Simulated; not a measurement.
# Calculated records

```cif
data_pt
_symmetry_space_group_name_H-M 'Fm-3m'
_symmetry_Int_Tables_number 225
_cell_length_a 3.9709
_cell_length_b 3.9709
_cell_length_c 3.9709
_cell_angle_alpha 90.000
_cell_angle_beta 90.000
_cell_angle_gamma 90.000
_cell_volume 62.61
loop_
_atom_site_label
_atom_site_type_symbol
_atom_site_symmetry_multiplicity
_atom_site_Wyckoff_symbol
_atom_site_fract_x
_atom_site_fract_y
_atom_site_fract_z
_atom_site_occupancy
Pt1 Pt 4 a 0.00000 0.00000 0.00000 1
_calc_subject 'Pt (Fm-3m): converging λ and the resistivity'
_calc_method 'DFT PBE, scalar-relativistic, plane waves, PAW'
_calc_program 'unnamed code'
_calc_settings_of_one_run 'cutoff 420 eV, 15×15×15 k-mesh, Methfessel-Paxton occupations, smearing width 0.2 eV, 16×16×16 scattering mesh, 3×3×3 q-mesh'
_calc_cost '17 runs, 14 min in all on 4 threads of Arm Neoverse V2, shared host (the runs of this entry)'
_calc_notes 'No spin–orbit coupling, which matters for Pt. The Sommerfeld coefficient follows from γ = (π²/3) k_B² N(E_F)(1 + λ) with both spins counted, 7.56 with the factor and 4.87 without (mJ/(mol K²), run with k mesh 15×15×15). By the run’s own test, which takes the component that moves most, the resistivity at 300 K moves by 9 % between its two finest scattering meshes, so it is not converged. In the run quoted no mode is imaginary at the wavevectors of the 3×3×3 mesh; another run of the session found or stopped at an imaginary mode. Only scattering by harmonic phonons counts; impurities, grain boundaries and thermal expansion are left out.'
_calc_run 'PBE, q 3×3×3, k 15×15×15, scattering 16×16×16 (k mesh 15×15×15)'
_calc_coupling_constant_lambda '0.550'
_calc_log_mean_phonon_energy_omega_log '10.2 meV'
_calc_states_at_the_fermi_level '1.03 states/eV/spin/cell'
_calc_resistivity_at_300_k '9.95 μΩ cm'
_calc_drude_plasma_energy '8.29 eV'
_calc_resistivity_times_mean_free_path '3.87 × 10⁻¹⁶ Ω m²'
_calc_change_between_its_two_finest_scattering_meshes 'λ 14 %, resistivity at 300 K 9 %'
_calc_time_of_that_run '90 s'
```

```cif
data_yb
_symmetry_space_group_name_H-M 'Fm-3m'
_symmetry_Int_Tables_number 225
_cell_length_a 5.2196
_cell_length_b 5.2196
_cell_length_c 5.2196
_cell_angle_alpha 90.000
_cell_angle_beta 90.000
_cell_angle_gamma 90.000
_cell_volume 142.20
loop_
_atom_site_label
_atom_site_type_symbol
_atom_site_symmetry_multiplicity
_atom_site_Wyckoff_symbol
_atom_site_fract_x
_atom_site_fract_y
_atom_site_fract_z
_atom_site_occupancy
Yb1 Yb 4 a 0.00000 0.00000 0.00000 1
_calc_subject 'Is Yb (Fm-3m) a stable metal?'
_calc_method 'DFT PBE, scalar-relativistic, plane waves, PAW'
_calc_program 'unnamed code'
_calc_settings_of_one_run 'cutoff 420 eV, 6×6×6 k-mesh, Methfessel-Paxton occupations, smearing width 0.2 eV, 2×2×2 q-mesh'
_calc_cost '8 runs, 6.1 min in all on 4 threads of Arm Neoverse V2, shared host (the runs of this entry)'
_calc_phonon_run_of_the_rows_without_a_label_of_their_own 'PBE, q 2×2×2, k 6×6×6'
_calc_softest_mode_on_the_q_mesh '44.4 cm⁻¹ at q = (0, 0.5, 0)'
_calc_highest_frequency_solved_or_plainly_interpolated '89.1 cm⁻¹'
```

[Logs are printed without paths, hosts, clocks, repeated set-up lines and the standing remarks that a program may print on its own settings, such as how far it seeks lower states.]

[Hosts, paths, dates, database ids (printed as entryN), source tags and the programs' standing remarks are cut or masked in the printed files.]
